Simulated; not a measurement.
# Bands by layer and vacuum level of the (110) face of fcc Ag (8-atom slab), part 2 of 2

Aim: the bands that angle-resolved photoemission would see on the (110) face of fcc Ag (8-atom slab), and the vacuum level. Spin–orbit coupling is left out of the bands unless a step names it.

From the literature, measured:
- Band energy, Shockley-type surface state, relative to Fermi level: -0.055 eV (high-resolution photoemission; clean Ag(110) crystal, earlier characterisation; 300 K; surface state, not a bulk band; from the group's earlier home-laboratory measurement, cited to a reference). Quoted in “Natural linewidth analysis of d-band photoemission from Ag(110)”, 2000, arxiv:cond-mat/0010057.

DFT, PBEsol, plane-wave PAW, scalar-relativistic; PAW set soft_1.

So far, work function, upper face (eV): step 3 (relaxation) 4.31.

### 4. Bands by layer (continued)

Shapes are the site's partial DOS without matrix elements, which overweights lines from ligand s bands. The intensity, Ag L-beta2 by emission energy less the core level's binding energy, zero at the Fermi level; read off at these points:

| emission energy less the core level's binding energy (eV) | intensity, Ag L-beta2 (% of the unpolarised maximum) |
| --- | --- |
| -9.50 | 10.7 |
| -9.00 | 13.2 |
| -8.50 | 16.7 |
| -8.00 | 21.6 |
| -7.50 | 28.7 |
| -7.00 | 38.8 |
| -6.50 | 51.8 |
| -6.00 | 66.5 |
| -5.50 | 80.6 |
| -5.00 | 91.8 |
| -4.50 | 98.5 |
| -4.12 | 100.0 |
| -4.00 | 99.7 |
| -3.50 | 94.4 |
| -3.00 | 82.6 |
| -2.50 | 66.3 |
| -2.00 | 50.0 |
| -1.50 | 36.9 |
| -1.00 | 27.5 |
| -0.50 | 21.0 |
| 0.00 | 16.3 |
| 0.50 | 12.9 |
| 1.00 | 10.4 |

Window up to 4.6 eV. Shell moments, by row:

| element | shell | occupied states an atom | centre of occupied part (eV) | rms width of occupied part (eV) | centre up to the window's top (eV) | rms width up to the window's top (eV) |
| --- | --- | --- | --- | --- | --- | --- |
| Ag | 5s | 1.005 | -3.833 | 2.302 | -1.682 | 3.477 |
| Ag | 5p* | 0.1333 | -2.661 | 2.082 | 1.911 | 2.38 |
| Ag | 4d | 9.861 | -4.28 | 1.087 | -4.224 | 1.234 |

Shapes are the site's partial DOS without matrix elements, which overweights lines from ligand s bands. Emission peaks, by row:

| line | energy (eV) | height (%) |
| --- | --- | --- |
| Ag L-beta2 | -4.15 | 100 |

Recipe: projected DOS times atomic cross section and asymmetry factor (linear light, 0° from the polarisation), occupied states only, Fermi edge at 300 K, a Lorentzian width of 0.2 eV growing by 0.08 eV per eV of binding energy, and a resolution of 0.3 eV. Each atom is damped by exp[−depth/(λ cos θ)], θ = 60° from the normal, λ from the universal curve. Curves are cut 10 eV under the photon energy, above any shell that the free atom's threshold puts out of reach, or at the lower edge of the window: 9.6 eV at 21.2 eV, 9.6 eV at 40.8 eV, 9.6 eV at 60 eV, 9.6 eV at 1486.7 eV and 9.6 eV at 5950 eV. A star in tables and legends marks shells that hold the states left over by the projection (1.1 % of the filled ones), a stand-in for orbitals that the files don't project on. Matrix elements of the solid and inelastic losses aren't modelled, nor non-dipole terms, which matter above 3 keV.

Share of each shell in the spectrum's area (%), by photon energy:

| shell | 21.2 eV | 40.8 eV | 60 eV | 1486.7 eV | 5950 eV |
| --- | --- | --- | --- | --- | --- |
| Ag 5s | 0.2 | 0.1 | 0.2 | 1.7 | 11.4 |
| Ag 4d | 99.6 | 99.9 | 99.8 | 98.2 | 88.4 |

Cross sections used, in Mb an electron:

| shell | 21.2 eV | 40.8 eV | 60 eV | 1486.7 eV | 5950 eV |
| --- | --- | --- | --- | --- | --- |
| Ag 5s | 0.011 | 0.022 | 0.021 | 2.7e-4 | 1.9e-5 |
| Ag 4d | 1.9 | 3.6 | 1.5 | 0.0021 | 2.5e-5 |

Regions along c: top from 14.4 to 20.4 Å, middle from 9.5 to 13.6 Å.

States with weight above 0.08 nearest the zero at X of the zone, within the window kept, -7.7 to 2.0 eV (levels that the program groups as degenerate share a row):

| E (eV) | weight, total | weight, top | weight, middle |
| --- | --- | --- | --- |
| -3.33 | 2.00 | 0.47 | 0.72 |
| -3.22 | 2.00 | 0.24 | 1.00 |
| -3.05 | 2.00 | 0.41 | 1.05 |
| -2.96 | 2.00 | 0.71 | 0.44 |
| -2.94 | 2.00 | 0.53 | 0.61 |
| -2.86 | 2.00 | 0.71 | 0.28 |
| -2.55 | 2.00 | 0.52 | 0.71 |
| -1.69 | 2.00 | 0.51 | 0.81 |
| -0.29 | 2.00 | 0.61 | 0.53 |
| 1.55 | 2.00 | 0.86 | 0.14 |

States with weight above 0.08 nearest the zero at Y of the zone, within the window kept, -7.7 to 2.0 eV (levels that the program groups as degenerate share a row):

| E (eV) | weight, total | weight, top | weight, middle |
| --- | --- | --- | --- |
| -3.19 | 2.00 | 0.60 | 0.73 |
| -3.09 | 2.00 | 0.57 | 0.69 |
| -2.94 | 2.00 | 0.43 | 0.71 |
| -2.91 | 2.00 | 0.70 | 0.35 |
| -2.77 | 2.00 | 0.43 | 0.75 |
| -2.73 | 2.00 | 0.41 | 0.83 |
| -0.43 | 2.00 | 0.26 | 1.12 |
| 0.04 | 2.00 | 0.60 | 0.40 |
| 0.75 | 2.00 | 0.58 | 0.77 |
| 1.67 | 2.00 | 0.59 | 0.54 |

States with weight above 0.08 nearest the zero at S of the zone, within the window kept, -7.7 to 2.0 eV (levels that the program groups as degenerate share a row):

| E (eV) | weight, total | weight, top | weight, middle |
| --- | --- | --- | --- |
| -3.80 | 2.00 | 0.71 | 0.39 |
| -3.79 | 2.00 | 0.69 | 0.57 |
| -3.62 | 2.00 | 0.43 | 0.63 |
| -3.15 | 2.00 | 0.44 | 0.83 |
| -2.95 | 2.00 | 0.07 | 1.49 |
| -2.90 | 2.00 | 0.66 | 0.38 |
| -2.85 | 2.00 | 0.85 | 0.14 |
| -2.72 | 2.00 | 0.50 | 0.68 |
| 0.01 | 2.00 | 0.38 | 0.93 |
| 1.38 | 2.00 | 0.65 | 0.41 |

The largest force component on a free atom is 0.024 eV/Å, so the atoms are at rest for these settings too. At the Fermi level the DOS is 2.66 states/eV a cell.

### 5. Z+1 stand-in on atom 1

System of this step: CdAg31. The cell holds 32 atoms: 1 Cd and 31 Ag. Its edges and angles: a = 8.171 Å, b = 5.778 Å, c = 23.111 Å, α = 90.0°, β = 90.0°, γ = 90.0°. It derives from Ag. Regions: L1, 4 atoms (1 Cd and 3 Ag); L2, 4 atoms (4 Ag); L3, 4 atoms (4 Ag); mid, 8 atoms (8 Ag); rest, 12 atoms (12 Ag). Vacuum lies along c.

An atom with a screened core hole acts much like the next element, so total energies with that element on different sites give core-level shifts. The cell is repeated 2×2×1 to part the stand-in from its images.

The input, input.yaml:

```yaml
crystal:
  lattice:
    - [8.171, 0.0, 0.0]
    - [0.0, 5.777769509, 0.0]
    - [0.0, 0.0, 23.1110966409]
  atoms:
    - { symbol: Cd, position: [0.5, 0.0, 0.7111496233] }
    - { symbol: Ag, position: [0.5, 0.5, 0.7111496233] }
    - { symbol: Ag, position: [1.0, 0.0, 0.7111496233] }
    - { symbol: Ag, position: [1.0, 0.5, 0.7111496233] }
    - { symbol: Ag, position: [0.25, 0.25, 0.6555645366] }
    - { symbol: Ag, position: [0.25, 0.75, 0.6555645366] }
    - { symbol: Ag, position: [0.75, 0.25, 0.6555645366] }
    - { symbol: Ag, position: [0.75, 0.75, 0.6555645366] }
[... 20 atom lines left out ...]
    - { symbol: Ag, position: [0.25, 0.25, 0.2888503767] }
    - { symbol: Ag, position: [0.25, 0.75, 0.2888503767] }
    - { symbol: Ag, position: [0.75, 0.25, 0.2888503767] }
    - { symbol: Ag, position: [0.75, 0.75, 0.2888503767] }
kpoints:
  mp_grid: { grid: [6, 8, 1] }
scf:
  occupations: { method: fermi_dirac, width: 0.05 }
  n_extra_bands: 10
hamiltonian:
  xc: pbesol
  pseudopotentials: { kind: paw, paw: { folder: soft_1 }, xc_functional: pbe }
output:
  forces: true
  write_potential: true
  volumetric_format: []
efield:
  axis: 3
  dipole_correction: true
```

Run with:

```console
dft run input.yaml --threads 8 --pin off --max-ram 22528MiB --backend cpu --events-out ev --progress --plain --runs-dir out
```

Elapsed: 3.6 min, on 8 threads of Arm Neoverse V2, shared host; peak memory 14 GiB; 29 min of CPU time.

Numbers from this step:

* free energy: -241369.0086 eV
* energy at zero smearing: -241368.9669 eV
* smearing term TS: 0.08335 eV
* Fermi energy: 6.436 eV
* symmetry operations: 4

### 6. Z+1 stand-in on atom 5

System of this step: CdAg31. The cell holds 32 atoms: 31 Ag and 1 Cd. Its edges and angles: a = 8.171 Å, b = 5.778 Å, c = 23.111 Å, α = 90.0°, β = 90.0°, γ = 90.0°. It derives from Ag. Regions: L1, 4 atoms (4 Ag); L2, 4 atoms (1 Cd and 3 Ag); L3, 4 atoms (4 Ag); mid, 8 atoms (8 Ag); rest, 12 atoms (12 Ag). Vacuum lies along c.

The same swap on atom 5.

Edit input.yaml of step 5 so:

```diff
@@ -6,3 +6,3 @@
   atoms:
-    - { symbol: Cd, position: [0.5, 0.0, 0.7111496233] }
+    - { symbol: Ag, position: [0.5, 0.0, 0.7111496233] }
     - { symbol: Ag, position: [0.5, 0.5, 0.7111496233] }
@@ -10,3 +10,3 @@
     - { symbol: Ag, position: [1.0, 0.5, 0.7111496233] }
-    - { symbol: Ag, position: [0.25, 0.25, 0.6555645366] }
+    - { symbol: Cd, position: [0.25, 0.25, 0.6555645366] }
     - { symbol: Ag, position: [0.25, 0.75, 0.6555645366] }
```

Elapsed: 3.5 min, on 8 threads; peak memory 14 GiB.

Numbers from this step:

```
free energy             : -241368.8477 eV
energy at zero smearing : -241368.8056 eV
smearing term TS        : 0.08418 eV
Fermi energy            : 6.426 eV
```

### 7. Z+1 stand-in on atom 9

System of this step: CdAg31. The cell holds 32 atoms: 31 Ag and 1 Cd. Cell: a = 8.171 Å, b = 5.778 Å, c = 23.111 Å, α = 90.0°, β = 90.0°, γ = 90.0°. It derives from Ag. Regions: L1, 4 atoms (4 Ag); L2, 4 atoms (4 Ag); L3, 4 atoms (1 Cd and 3 Ag); mid, 8 atoms (8 Ag); rest, 12 atoms (12 Ag). Vacuum lies along c.

The same swap on atom 9.

Edit input.yaml of step 6 so:

```diff
@@ -10,3 +10,3 @@
     - { symbol: Ag, position: [1.0, 0.5, 0.7111496233] }
-    - { symbol: Cd, position: [0.25, 0.25, 0.6555645366] }
+    - { symbol: Ag, position: [0.25, 0.25, 0.6555645366] }
     - { symbol: Ag, position: [0.25, 0.75, 0.6555645366] }
@@ -14,3 +14,3 @@
     - { symbol: Ag, position: [0.75, 0.75, 0.6555645366] }
-    - { symbol: Ag, position: [0.5, 0.0, 0.5911116463] }
+    - { symbol: Cd, position: [0.5, 0.0, 0.5911116463] }
     - { symbol: Ag, position: [0.5, 0.5, 0.5911116463] }
```

The job ended after 3.6 min (8 threads; peak memory 14 GiB).

This step gave:

* free energy: -241368.8047 eV
* energy at zero smearing: -241368.7648 eV
* smearing term TS: 0.07982 eV
* Fermi energy: 6.424 eV

### 8. Z+1 stand-in on atom 13

System of this step: CdAg31. The cell holds 32 atoms: 31 Ag and 1 Cd. Its edges and angles: a = 8.171 Å, b = 5.778 Å, c = 23.111 Å, α = 90.0°, β = 90.0°, γ = 90.0°. It derives from Ag. Regions: L1, 4 atoms (4 Ag); L2, 4 atoms (4 Ag); L3, 4 atoms (4 Ag); mid, 8 atoms (1 Cd and 7 Ag); rest, 12 atoms (12 Ag). Vacuum lies along c.

The same swap on atom 13.

Edit input.yaml of step 7 so:

```diff
@@ -14,3 +14,3 @@
     - { symbol: Ag, position: [0.75, 0.75, 0.6555645366] }
-    - { symbol: Cd, position: [0.5, 0.0, 0.5911116463] }
+    - { symbol: Ag, position: [0.5, 0.0, 0.5911116463] }
     - { symbol: Ag, position: [0.5, 0.5, 0.5911116463] }
@@ -18,3 +18,3 @@
     - { symbol: Ag, position: [1.0, 0.5, 0.5911116463] }
-    - { symbol: Ag, position: [0.25, 0.25, 0.531249975] }
+    - { symbol: Cd, position: [0.25, 0.25, 0.531249975] }
     - { symbol: Ag, position: [0.25, 0.75, 0.531249975] }
```

Wall time 3.6 min (8 threads); peak memory 14 GiB.

This step gave:

| Property | Result |
| --- | --- |
| free energy | -241368.8144 eV |
| energy at zero smearing | -241368.7773 eV |
| smearing term TS | 0.07436 eV |
| Fermi energy | 6.423 eV |

### 9. Shifts from the Z+1 runs

An atom with a screened core hole acts like the next element, so the difference of two such total energies is the shift between the two sites; positive is more bound. Shifts count from the last listed atom of each element.

| atom | region | replaced by | shell meant | free energy (eV) | shift (eV) |
| --- | --- | --- | --- | --- | --- |
| Ag1 | layer 1 | Cd | 3d | -241369.009 | -0.19 |
| Ag5 | layer 2 | Cd | 3d | -241368.848 | -0.03 |
| Ag9 | layer 3 | Cd | 3d | -241368.805 | +0.01 |
| Ag13 | middle | Cd | 3d | -241368.814 | +0.00 |

The stand-in's nearest image is 5.8 Å away. The method gives no absolute levels and the same shift for every shell of an atom.

### 10. What came out

- work function: 4.31 eV
- Ag 4d centre of the filled part above −10 eV, from the plotted curve, middle: -4.38 eV
- Ag 4d centre of the filled part above −10 eV, from the plotted curve, layer 1: -4.03 eV
- Ag 4d centre of the filled part above −10 eV, from the plotted curve, layer 3: -4.39 eV
- Ag core shifts among the listed atoms, from the last listed one: -0.19 to +0.01 eV

What this shows: The Fermi level of the (110) face of fcc Ag (8-atom slab) lies 4.31 eV below the vacuum. Only the strongest levels a point were stored, too few to count surface states. Core shifts by the Z+1 route: Ag -0.19 to +0.01 eV. Among the sites run, the most bound Ag 3d level is that of Ag9 (layer 3), bonded to 12 Ag; the least bound, 0.20 eV shallower, that of Ag1 (layer 1), bonded to 7 Ag. At 21.2 eV the valence spectrum has its highest listed peaks within 9.15 eV at 3.3 eV (Ag 4d) and 4.5 eV (Ag 4d). At 1486.7 eV the valence spectrum has its highest listed peaks within 9.15 eV at 3.3 eV (Ag 4d) and 4.5 eV (Ag 4d). The shell named is the one with most of the intensity, cross sections included, not always the one with most states there. In the main run, from 1486.7 eV towards hard X-rays the Ag 5s share grows by 10 points, as its cross section falls more slowly with photon energy than those of the shells it gains on. No difference from the measured values is worked out, since they weren't matched one to one with these outputs. Small or evenly spaced maxima in the DOS and spectra can be ripples of the k-mesh or the slab's few quantum-well levels. Spin–orbit coupling is left out, which matters for the heavy atoms here. The slab's own atoms span 9.8 Å, so bulk bands appear as a few quantum-well levels, and states of the two faces can mix. The program warns of density or levels in the vacuum in some of these runs, so vacuum levels and energy differences can be a little off.

[Logs are printed without paths, hosts, clocks, repeated set-up lines and the standing remarks that a program may print on its own settings, such as how far it seeks lower states.]

[Hosts, paths, dates, database ids (printed as entryN), source tags and the programs' standing remarks are cut or masked in the printed files.]

[Maps of the electrostatic potential energy from the program leave out the sawtooth potential of an applied field or a dipole correction, so their vacuum need not be flat; work functions include it.]
